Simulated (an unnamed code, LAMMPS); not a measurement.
## Liquid acetonitrile at 293 K (102 atoms): a reference run and its variants

Density of this cell: 0.786 g/cm³. The cell holds 102 atoms: 34 C, 17 N and 51 H. Its edges and angles: a = 11.382 Å, b = 11.382 Å, c = 11.382 Å, α = 90.0°, β = 90.0°, γ = 90.0°. 17 acetonitrile placed at random, at 0.786 g/cm³; overlaps pushed apart, then 10 ps at 393 K with MMFF94 bonds, angles, torsions, charges and radii (Halgren, J. Comput. Chem. 17, 490 (1996)) in harmonic and 12-6 forms. Snapshot after 20 ps at 293 K and fixed volume.

Geometry: as built.

Reference run: Kohn-Sham DFT, PBE+D4, PAW (set soft_2), plane waves (unnamed code), cutoff 420 eV, Γ point, gaussian smearing of 0.05 eV.

```
r.m.s. force component                           : 0.9683 eV/Å
pressure                                         : 0.8615 GPa
gap (highest filled to lowest empty level) : 5.978 eV
SCF cycles                                       : 10
time                                             : 14 s on 4 threads of Arm Neoverse V2, shared host
```

**Question.** The same geometry is run again with each of these changes. How far do the results move, and how long does each run take?
- support functions medium
- functional HSE06+D4
- functional RPBE+D4
- cutoff 200 eV
- functional r2SCAN+D4 (500 eV)
- support functions high
- k-mesh 2×2×2
- norm-conserving potentials (1240 eV)
- crystal.symmetry.detect = false

Each row is set against the plane-wave reference (Kohn-Sham DFT, PBE+D4, PAW (set soft_2), plane waves; r.m.s. force component 0.968 eV/Å). Energies are set beside the reference only for runs with its functional, potentials and electron count. The program adds a Pulay correction for the finite basis to its stress, so pressure follows the cutoff otherwise than in a code without one. Times are for 4 threads of Arm Neoverse V2, shared host. The reference's time includes grids, which some other runs skip.

```tsv
run	Δ force, r.m.s. (meV/Å)	share of r.m.s. force (%)	Δ energy (meV/atom)	Δ pressure (GPa)	Δ gap (eV)	cycles	time	host memory (GiB)
reference	-	-	-	-	-	10	14 s	1.4
support functions medium	7.28	0.752	-4.05	-0.0257	4.0e-4	14	77 s	1.9
functional HSE06+D4	496	51.3	-	-1.79	1.32	18	2.6 min	3.0
functional RPBE+D4	99.9	10.3	-	0.496	0.0033	10	13 s	1.4
cutoff 200 eV	631	65.1	1160	0.436	-0.273	11	6.1 s	0.65
functional r2SCAN+D4 (500 eV)	311	32.1	-	-1.44	0.545	11	44 s	3.9
support functions high	7.14	0.738	-3.97	-0.0314	2.0e-4	18	4.1 min	4.8
k-mesh 2×2×2	0.929	0.096	-0.167	-9.0e-4	-0.0014	10	1.7 min	6.5
norm-conserving potentials (1240 eV)	10.3	1.07	-	-0.0618	0.0023	13	66 s	5.0
crystal.symmetry.detect = false	0	0	-	0	0	10	13 s	1.4
```

Among the changes of functional, dispersion, potentials or spin set against this reference, functional HSE06+D4 moves the forces most, by 496 meV/Å r.m.s. (51 %). Among numerical settings the force difference runs from 0 meV/Å (crystal.symmetry.detect = false) to 631 meV/Å (cutoff 200 eV). At 102 atoms the fastest of the runs at a preset level, support functions medium, takes roughly 5.4 times the time of plane waves (whose run also made extra analyses, so the like-for-like ratio is larger), in 14 SCF cycles against 10. Differences between support functions and plane waves include what basis error the plane-wave run still has. The gap changes by +1.32 eV with HSE06 (besides, the parameters of the dispersion term change with the functional). 

[Logs are printed without paths, hosts, clocks, repeated set-up lines and the standing remarks that a program may print on its own settings, such as how far it seeks lower states.]

[Hosts, paths, dates, database ids (printed as entryN), source tags and the programs' standing remarks are cut or masked in the printed files.]

[The MMFF94 radii named for the starting cell were scaled by 0.96; in molecules described by MMFF94, hydrogen bound to N, O or S took a small fixed 12-6 site in their place.]
